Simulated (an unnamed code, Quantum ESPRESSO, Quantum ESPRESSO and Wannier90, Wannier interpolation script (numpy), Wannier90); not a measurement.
# NbIr: intrinsic spin Hall effect

Aim: the intrinsic spin Hall conductivity of NbIr and its change with filling.

Method: PBE, plane waves, spinors with spin–orbit coupling; Wannier interpolation, in Quantum ESPRESSO and Wannier90.

**1. The starting structure**

The structure is tetragonal, space group P4/mmm (No. 123). The conventional cell has a = 2.850 Å, b = 2.850 Å, c = 3.861 Å, α = 90.00°, β = 90.00°, γ = 90.00°. Nearest to Nb lie 8 Ir at 2.79 Å and 4 Nb at 2.85 Å. Nearest to Ir lie 8 Nb at 2.79 Å and 4 Ir at 2.85 Å. Farther neighbours are not listed.

As a file:

```cif
data_structure
_symmetry_space_group_name_H-M 'P 1'
_symmetry_Int_Tables_number 1
_cell_length_a 2.8503
_cell_length_b 2.8503
_cell_length_c 3.8610
_cell_angle_alpha 90.000
_cell_angle_beta 90.000
_cell_angle_gamma 90.000
_cell_volume 31.37
loop_
_atom_site_label
_atom_site_type_symbol
_atom_site_fract_x
_atom_site_fract_y
_atom_site_fract_z
_atom_site_occupancy
Nb1 Nb 0.50000 0.50000 0.50000 1
Ir2 Ir 0.00000 0.00000 0.00000 1
```

The cell is taken from the Crystallography Open Database. 

**2. The state with spin–orbit coupling**

Without spin–orbit coupling the spin Hall conductivity of a non-magnetic crystal vanishes, so the run uses two-component states. It also sets the energy scale for the windows of the Wannier step.

Input file scf.in:

```
&control
  calculation = 'scf', prefix = 'w', outdir = './tmp', pseudo_dir = './pseudo'
/
&system
  ibrav = 0, nat = 2, ntyp = 2
  ecutwfc = 70
  occupations = 'smearing', smearing = 'fd', degauss = 0.003675
  nbnd = 55
  noncolin = .true., lspinorb = .true.
/
&electrons
  conv_thr = 1e-09, mixing_beta = 0.4, mixing_mode = 'plain', electron_maxstep = 100
/
CELL_PARAMETERS angstrom
 2.85034744 0.00000000 0.00000000
 0.00000000 2.85034744 0.00000000
 0.00000000 0.00000000 3.86100000
ATOMIC_SPECIES
 Nb 1.0 Nb.upf
 Ir 1.0 Ir.upf
ATOMIC_POSITIONS crystal
 Nb 0.50000000 0.50000000 0.50000000
 Ir 0.00000000 0.00000000 0.00000000
K_POINTS automatic
 7 7 6 0 0 0
```

On the command line:

```sh
> OMP_NUM_THREADS=1 mpirun -n 2 pw.x -nk 2 -in scf.in > scf.out
```

Output:

```text
[excerpt: banner, timings and solver notes left out]
Program PWSCF v.7.5 starts
     bravais-lattice index     =            0
     lattice parameter (alat)  =       5.3864  a.u.
     unit-cell volume          =     211.6859 (a.u.)^3
     number of atoms/cell      =            2
     number of atomic types    =            2
     number of electrons       =        30.00
     number of Kohn-Sham states=           55
     kinetic-energy cutoff     =      70.0000  Ry
     charge density cutoff     =     280.0000  Ry
     scf convergence threshold =      1.0E-09
     mixing beta               =       0.4000
     number of iterations used =            8  plain     mixing
     Exchange-correlation= PBE
                           (   1   4   3   4   0   0   0)
     Non magnetic calculation with spin-orbit
     celldm(1)=   5.386376  celldm(2)=   0.000000  celldm(3)=   0.000000
     celldm(4)=   0.000000  celldm(5)=   0.000000  celldm(6)=   0.000000
     crystal axes: (cart. coord. in units of alat)
               a(1) = (   1.000000   0.000000   0.000000 )
               a(2) = (   0.000000   1.000000   0.000000 )
               a(3) = (   0.000000   0.000000   1.354572 )
     reciprocal axes: (cart. coord. in units 2 pi/alat)
               b(1) = (  1.000000  0.000000  0.000000 )
               b(2) = (  0.000000  1.000000  0.000000 )
               b(3) = (  0.000000  0.000000  0.738241 )
     PseudoPot. # 1 for Nb read from file:
     ./pseudo/Nb.upf
     Pseudo is Norm-conserving + core correction, Zval = 13.0
     Generated using ONCVPSP code by D. R. Hamann
     PseudoPot. # 2 for Ir read from file:
     ./pseudo/Ir.upf
     Pseudo is Norm-conserving + core correction, Zval = 17.0
     Generated using ONCVPSP code by D. R. Hamann
     atomic species   valence    mass     pseudopotential
     Nb               13.00     1.00000     Nb( 1.00)
     Ir               17.00     1.00000     Ir( 1.00)
     16 Sym. Ops., with inversion, found
   Cartesian axes
     site n.     atom                  positions (alat units)
         1        Nb     tau(   1) = (   0.5000000   0.5000000   0.6772859  )
         2        Ir     tau(   2) = (   0.0000000   0.0000000   0.0000000  )
     number of k points=    40  Fermi-Dirac smearing, width (Ry)=  0.0037
                       cart. coord. in units 2pi/alat
        k(    1) = (   0.0000000   0.0000000   0.0000000), wk =   0.0034014
        k(    2) = (   0.0000000   0.0000000   0.1230401), wk =   0.0068027
[... cut ...]
   -23.2464 -23.2464 -10.4575 -10.4575  -8.5370  -8.5370  -8.2171  -8.2171
    16.3622  16.3622  16.4542  16.4542  17.0269  17.0269  17.2957  17.2957
    21.7128  21.7128  22.4591  22.4591  23.3762  23.3762  24.1545  24.1545
    25.7297  25.7297  26.9731  26.9731  27.4647  27.4647  29.0914  29.0914
    30.7026  30.7026  33.8154  33.8154  34.8997  34.8997  35.5607  35.5607
    36.6028  36.6028  37.0919  37.0919  43.2718  43.2718  45.5187
          k = 0.4286 0.4286 0.2461 (  2101 PWs)   bands (ev):
   -69.8645 -69.8645 -36.7617 -36.7617 -32.5925 -32.5925 -23.3432 -23.3432
   -23.2496 -23.2496 -10.4704 -10.4704  -8.5444  -8.5444  -8.2425  -8.2425
    16.9852  16.9852  17.3094  17.3094  17.7996  17.7996  18.1203  18.1203
    20.2821  20.2821  20.9229  20.9229  22.0558  22.0558  23.4766  23.4766
    24.9817  24.9817  27.1431  27.1431  28.7973  28.7973  30.0727  30.0727
    31.2182  31.2182  32.8487  32.8487  34.5556  34.5556  35.8926  35.8926
    36.3727  36.3727  37.6111  37.6111  43.5920  43.5921  45.0993
          k = 0.4286 0.4286-0.3691 (  2084 PWs)   bands (ev):
   -69.8645 -69.8645 -36.7618 -36.7618 -32.5919 -32.5919 -23.3424 -23.3424
   -23.2512 -23.2512 -10.4767 -10.4767  -8.5481  -8.5481  -8.2549  -8.2549
    17.4180  17.4180  18.1511  18.1511  18.5192  18.5192  18.7734  18.7734
    19.3598  19.3598  19.7982  19.7982  20.9828  20.9828  23.3731  23.3731
    24.5014  24.5014  27.1732  27.1732  28.6013  28.6013  31.4388  31.4388
    31.7375  31.7375  32.8444  32.8444  33.8465  33.8465  35.7764  35.7764
    36.2096  36.2096  37.7039  37.7039  43.7988  43.7989  45.1794
     the Fermi energy is    22.0320 ev
!    total energy              =    -355.36235151 Ry
     estimated scf accuracy    <          1.5E-10 Ry
     smearing contrib. (-TS)   =      -0.00118279 Ry
     internal energy E=F+TS    =    -355.36116872 Ry
     The total energy is F=E-TS. E is the sum of the following terms:
     one-electron contribution =     -55.37359544 Ry
     hartree contribution      =      47.30360577 Ry
     xc contribution           =     -70.04752284 Ry
     ewald contribution        =    -277.24365621 Ry
     convergence has been achieved in  10 iterations
     XML data file, charge density, pseudopotentials, collected wavefunctions
     Called by init_run:
     Called by electrons:
     Called by c_bands:
     Called by *egterg:
     Called by h_psi:
                                        0.00s GPU  (     767 calls)
     General routines
     Parallel routines
=------------------------------------------------------------------------------=
   JOB DONE.
=------------------------------------------------------------------------------=
=------------------------------------------------------------------------------=
   JOB DONE.
=------------------------------------------------------------------------------=
```

Wall time 58 s (2 MPI ranks of Arm Neoverse V2, shared host); 1.9 min of CPU time.

This step gave:

```
Fermi energy : 22.03 eV
```

The run, held to time reversal, converged; its Fermi energy lies at 22.03 eV on this program's zero.

**3. States along a path**

A path that lies mostly off the mesh serves as the test of the interpolation.

Input file bands.in:

```
&control
  calculation = 'bands', prefix = 'w', outdir = './tmp', pseudo_dir = './pseudo', verbosity = 'low'
/
&system
  ibrav = 0, nat = 2, ntyp = 2
  ecutwfc = 70
  occupations = 'smearing', smearing = 'fd', degauss = 0.003675
  nbnd = 55
  noncolin = .true., lspinorb = .true.
/
&electrons
  conv_thr = 1e-09, mixing_beta = 0.4, mixing_mode = 'plain', electron_maxstep = 100, diago_full_acc = .true.
/
CELL_PARAMETERS angstrom
 2.85034744 0.00000000 0.00000000
 0.00000000 2.85034744 0.00000000
 0.00000000 0.00000000 3.86100000
ATOMIC_SPECIES
 Nb 1.0 Nb.upf
 Ir 1.0 Ir.upf
ATOMIC_POSITIONS crystal
 Nb 0.50000000 0.50000000 0.50000000
 Ir 0.00000000 0.00000000 0.00000000
K_POINTS crystal_b
6
 0.00000000 0.00000000 0.00000000 10
 0.00000000 0.50000000 0.00000000 10
 0.50000000 0.50000000 0.00000000 10
 0.00000000 0.00000000 0.00000000 10
 0.00000000 0.00000000 0.50000000 10
 0.00000000 0.50000000 0.50000000 10
```

On the command line:

```sh
> OMP_NUM_THREADS=1 mpirun -n 2 pw.x -nk 2 -in bands.in > bands.out
```

Output:

```text
[excerpt: banner, timings and solver notes left out]
[banner, memory and clock lines left out]
     bravais-lattice index     =            0
     lattice parameter (alat)  =       5.3864  a.u.
     unit-cell volume          =     211.6859 (a.u.)^3
     number of atoms/cell      =            2
     number of atomic types    =            2
     number of electrons       =        30.00
     number of Kohn-Sham states=           55
     kinetic-energy cutoff     =      70.0000  Ry
     charge density cutoff     =     280.0000  Ry
     Exchange-correlation= PBE
[...]
-69.8744 -69.8744 -36.7313 -36.7313 -32.6897 -32.6897 -23.3320 -23.3320
   -23.1188 -23.1188 -10.3252 -10.3252  -8.4567  -8.4567  -7.8058  -7.8058
    15.6120  15.6120  16.4823  16.4823  18.9689  18.9689  19.4822  19.4822
    19.9157  19.9157  21.5694  21.5694  22.3040  22.3040  23.3457  23.3457
    23.6743  23.6743  25.5983  25.5983  26.3611  26.3611  26.5778  26.5778
    30.7865  30.7865  33.6433  33.6433  34.7422  34.7422  34.7869  34.7869
    39.1593  39.1593  40.5474  40.5474  41.7774  41.7774  42.0938
     XML data file, pseudopotentials, collected wavefunctions
                                        0.00s GPU  (    1308 calls)
                                        0.00s GPU  (    1308 calls)
```

The job ended after 74 s (2 MPI ranks).

**4. States on the Wannier mesh**

This interface needs every point of a uniform mesh, without symmetry, and many empty states for the outer window.

Input file nscf.in:

```
&control
  calculation = 'nscf', prefix = 'w', outdir = './tmp', pseudo_dir = './pseudo', verbosity = 'low'
/
&system
  ibrav = 0, nat = 2, ntyp = 2
  ecutwfc = 70
  occupations = 'smearing', smearing = 'fd', degauss = 0.003675
  nbnd = 90
  noncolin = .true., lspinorb = .true.
  nosym = .true., noinv = .true.
/
&electrons
  conv_thr = 1e-09, mixing_beta = 0.4, mixing_mode = 'plain', electron_maxstep = 100, diago_full_acc = .true.
/
CELL_PARAMETERS angstrom
 2.85034744 0.00000000 0.00000000
 0.00000000 2.85034744 0.00000000
 0.00000000 0.00000000 3.86100000
ATOMIC_SPECIES
 Nb 1.0 Nb.upf
 Ir 1.0 Ir.upf
ATOMIC_POSITIONS crystal
 Nb 0.50000000 0.50000000 0.50000000
 Ir 0.00000000 0.00000000 0.00000000
K_POINTS crystal
100
 0.0000000000 0.0000000000 0.0000000000 0.01000000
 0.0000000000 0.0000000000 0.2500000000 0.01000000
 0.0000000000 0.0000000000 0.5000000000 0.01000000
 ... (the rest of the uniform mesh)
```

On the command line:

```sh
> OMP_NUM_THREADS=1 mpirun -n 2 pw.x -nk 2 -in nscf.in > nscf.out
```

Output:

```text
[excerpt: banner, timings and solver notes left out]
[banner, memory and clock lines left out]
     bravais-lattice index     =            0
     lattice parameter (alat)  =       5.3864  a.u.
     unit-cell volume          =     211.6859 (a.u.)^3
     number of atoms/cell      =            2
     number of atomic types    =            2
     number of electrons       =        30.00
     number of Kohn-Sham states=           90
     kinetic-energy cutoff     =      70.0000  Ry
     charge density cutoff     =     280.0000  Ry
[...]
Dense  grid:    16807 G-vectors     FFT dimensions: (  30,  30,  40)
     The potential is recalculated from file :
     ./tmp/w.save/charge-density
     Starting wfcs are   40 randomized atomic wfcs +   50 random wfcs
     Band Structure Calculation
     End of band structure calculation
     Number of k-points >= 100: set verbosity='high' to print the bands.
     the Fermi energy is    22.2136 ev
     (compare with:    22.0320 eV, computed in scf)
     XML data file, pseudopotentials, collected wavefunctions
                                        0.00s GPU  (    2653 calls)
                                        0.00s GPU  (    2653 calls)
```

Elapsed: 5.4 min, on 2 MPI ranks; 11 min of CPU time.

**5. Overlaps, projections and spin matrices**

Overlaps between neighbouring points give spreads and the position operator; the spin matrices serve the spin current.

Input file pw2wan.in:

```
&inputpp
  outdir = './tmp', prefix = 'w', seedname = 'w'
  write_mmn = .true., write_amn = .true., write_spn = .true., spn_formatted = .true.
/
```

On the command line:

```sh
> OMP_NUM_THREADS=1 mpirun -n 2 pw2wannier90.x -in pw2wan.in > pw2wannier90.out
```

Output:

```text
[excerpt: banner, timings and solver notes left out]
[banner, memory and clock lines left out]
     Reading nscf_save data
     ./tmp/w.save/
     IMPORTANT: XC functional enforced from input :
     Exchange-correlation= PBE
                           (   1   4   3   4   0   0   0)
     Any further DFT definition will be discarded
     Please, verify this is what you really want
     Reading collected, re-writing distributed wavefunctions
      Spin CASE ( non-collinear )
  Wannier mode is: standalone
  -----------------
  *** Reading nnkp
  -----------------
[...]
0.500000    0.500000    0.677286  1  1  1    1.000000
[... cut ...]
  *** Compute  A projections
  Number of local k points =      100
  AMN calculated
  ---------------
  *** Compute  M
  ---------------
  Number of local k points =      100
  MMN calculated
  ------------------
  *** Compute  Spin
  ------------------
  Number of local k points =      100
  SPIN calculated
  *** Orbital terms are not computed
  *** SHC terms are not computed
  ----------------
  *** Write bands
  ----------------
  *** Plot info is not printed
  *** Parity info is not printed
  ------------
  *** Stop pp
  ------------
     Internal routines:
     Internal routines:
```

The job ended after 46 s (2 MPI ranks).

**6. Wannier90**

The subspace is chosen for smoothness across the zone with the frozen states kept; with no localisation steps the functions are the projections of the trial orbitals on that subspace.

Input file w.win:

```
num_wann = 36
num_bands = 74
exclude_bands = 1-16
dis_win_max = 63.33
dis_froz_max = 25.03
dis_num_iter = 40
dis_conv_tol = 1e-7
dis_mix_ratio = 0.8
num_iter = 0
conv_tol = 1e-6
conv_window = 4
num_print_cycles = 50
guiding_centres = true
spinors = true
spn_formatted = true
write_u_matrices = true
begin projections
f=0.500000,0.500000,0.500000:s;p;d
f=0.000000,0.000000,0.000000:s;p;d
end projections
begin unit_cell_cart
ang
 2.85034744 0.00000000 0.00000000
 0.00000000 2.85034744 0.00000000
 0.00000000 0.00000000 3.86100000
end unit_cell_cart
begin atoms_frac
Nb 0.50000000 0.50000000 0.50000000
Ir 0.00000000 0.00000000 0.00000000
end atoms_frac
mp_grid = 5 5 4
begin kpoints
 0.0000000000 0.0000000000 0.0000000000
 0.0000000000 0.0000000000 0.2500000000
 0.0000000000 0.0000000000 0.5000000000
 ... (the rest of the uniform mesh)
end kpoints
```

On the command line:

```sh
> OMP_NUM_THREADS=1 mpirun -n 2 wannier90.x w > wannier90.out
```

Output:

```text
[excerpt: banners, tables of k-points and intermediate centres left out]
                                    SYSTEM
                                    ------
                              Lattice Vectors (Ang)
                    a_1     2.850347   0.000000   0.000000
                    a_2     0.000000   2.850347   0.000000
                    a_3     0.000000   0.000000   3.861000
                   Unit Cell Volume:      31.36862  (Ang^3)
                        Reciprocal-Space Vectors (Ang^-1)
                    b_1     2.204358   0.000000   0.000000
                    b_2     0.000000   2.204358   0.000000
                    b_3     0.000000   0.000000   1.627347
 *----------------------------------------------------------------------------*
 |   Site       Fractional Coordinate          Cartesian Coordinate (Ang)     |
 +----------------------------------------------------------------------------+
 | nb   1   0.50000   0.50000   0.50000   |    1.42517   1.42517   1.93050    |
 | ir   1   0.00000   0.00000   0.00000   |    0.00000   0.00000   0.00000    |
 *----------------------------------------------------------------------------*
                                ------------
                                K-POINT GRID
[... cut ...]
  WF centre and spread   18  (  1.425174,  1.425174,  1.930500 )     1.11873378
  WF centre and spread   19  (  0.000000, -0.000000, -0.000000 )     1.89121093
  WF centre and spread   20  (  0.000000, -0.000000,  0.000000 )     1.89121093
  WF centre and spread   21  (  0.000000, -0.000000, -0.000000 )     2.18209856
  WF centre and spread   22  (  0.000000, -0.000000, -0.000000 )     2.18209856
  WF centre and spread   23  ( -0.000000, -0.000000,  0.000000 )     2.04187699
  WF centre and spread   24  ( -0.000000, -0.000000, -0.000000 )     2.04187700
  WF centre and spread   25  (  0.000000,  0.000000,  0.000000 )     2.04187699
  WF centre and spread   26  (  0.000000,  0.000000,  0.000000 )     2.04187700
  WF centre and spread   27  ( -0.000000, -0.000000,  0.000000 )     0.91245205
  WF centre and spread   28  (  0.000000, -0.000000, -0.000000 )     0.91245205
  WF centre and spread   29  ( -0.000000, -0.000000, -0.000000 )     0.89017099
  WF centre and spread   30  (  0.000000, -0.000000, -0.000000 )     0.89017099
  WF centre and spread   31  (  0.000000, -0.000000,  0.000000 )     0.89017099
  WF centre and spread   32  (  0.000000, -0.000000,  0.000000 )     0.89017099
  WF centre and spread   33  ( -0.000000,  0.000000, -0.000000 )     0.87143484
  WF centre and spread   34  ( -0.000000,  0.000000,  0.000000 )     0.87143484
  WF centre and spread   35  ( -0.000000, -0.000000, -0.000000 )     0.86948115
  WF centre and spread   36  (  0.000000, -0.000000,  0.000000 )     0.86948115
  Sum of centres and spreads ( 25.653127, 25.653127, 34.749000 )    56.53905030
         Spreads (Ang^2)       Omega I      =    33.246705990
        ================       Omega D      =     0.001460929
                               Omega OD     =    23.290883382
    Final Spread (Ang^2)       Omega Total  =    56.539050301
 Writing checkpoint file w.chk... done
 *---------------------------------------------------------------------------*
 |                               PLOTTING                                    |
 *---------------------------------------------------------------------------*
 *===========================================================================*
 *===========================================================================*
 All done: wannier90 exiting
```

Wannier90's subspace iteration was stopped at its cap, which is common practice; the check of the interpolation is the first test of the model.

Read from the output:

- gauge-invariant spread: 33.25 Å²
- diagonal spread: 0.001461 Å²
- off-diagonal spread: 23.29 Å²
- total spread: 56.54 Å²

[end of part 1 of 2]

[Logs and program files are shortened in this print: banners, set-up blocks, solver, clock and traceback lines can be left out without a mark of their own.]

[Logs are printed without paths, hosts, clocks, repeated set-up lines and the standing remarks that a program may print on its own settings, such as how far it seeks lower states.]

[Hosts, paths, dates, database ids (printed as entryN), source tags and the programs' standing remarks are cut or masked in the printed files.]

[Where a cell is said to come from a database of computed structures, the database is the Materials Project.]

[Lattice constants of own cells that a recipe calls measured were typed without a cited source.]
